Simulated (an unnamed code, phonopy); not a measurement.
Entries from a set of simulations; values are calculated unless marked as measured.

```cif
data_bese
_symmetry_space_group_name_H-M 'F-43m'
_symmetry_Int_Tables_number 216
_cell_length_a 5.1777
_cell_length_b 5.1777
_cell_length_c 5.1777
_cell_angle_alpha 90.000
_cell_angle_beta 90.000
_cell_angle_gamma 90.000
_cell_volume 138.80
loop_
_atom_site_label
_atom_site_type_symbol
_atom_site_symmetry_multiplicity
_atom_site_Wyckoff_symbol
_atom_site_fract_x
_atom_site_fract_y
_atom_site_fract_z
_atom_site_occupancy
Be1 Be 4 a 0.00000 0.00000 0.00000 1
Se1 Se 4 d 0.25000 0.25000 0.75000 1
_calc_subject 'BeSe (F-43m): phonons against volume'
_calc_method 'DFT PBE, scalar-relativistic, plane waves, PAW'
_calc_program 'unnamed code and phonopy 4.10.0'
_calc_settings_of_one_run 'cutoff 420 eV, 8×8×8 k-mesh, fixed occupations, 4×4×4 q-mesh'
_calc_cost '14 runs, 14 min in all on 2 threads of Arm Neoverse V2, shared host (the runs of this entry)'
_calc_notes 'The database entry behind the starting cell differs from later determinations by our own check (about 1.3 % short). The program’s warnings: phonon interpolation lacks quadrupole term. The log warns that the k-mesh is coarse for the response calculation and asks for a check on a denser one.'
_calc_volume_expansion_coefficient_at_300_k '24.1 1e-6/K'
_calc_isothermal_bulk_modulus_at_300_k '71.87 GPa'
_calc_c_p_at_300_k '20.20 J/mol-atom/K'
_calc_grueneisen_parameter_at_300_k '0.914'
_calc_mean_mode_grueneisen_parameter_at_300_k '0.894'
```

[Logs are printed without paths, hosts, clocks, repeated set-up lines and the standing remarks that a program may print on its own settings, such as how far it seeks lower states.]

[Hosts, paths, dates, database ids (printed as entryN), source tags and the programs' standing remarks are cut or masked in the printed files.]

[A step with changed settings may run another functional than the one named; its input shows which.]
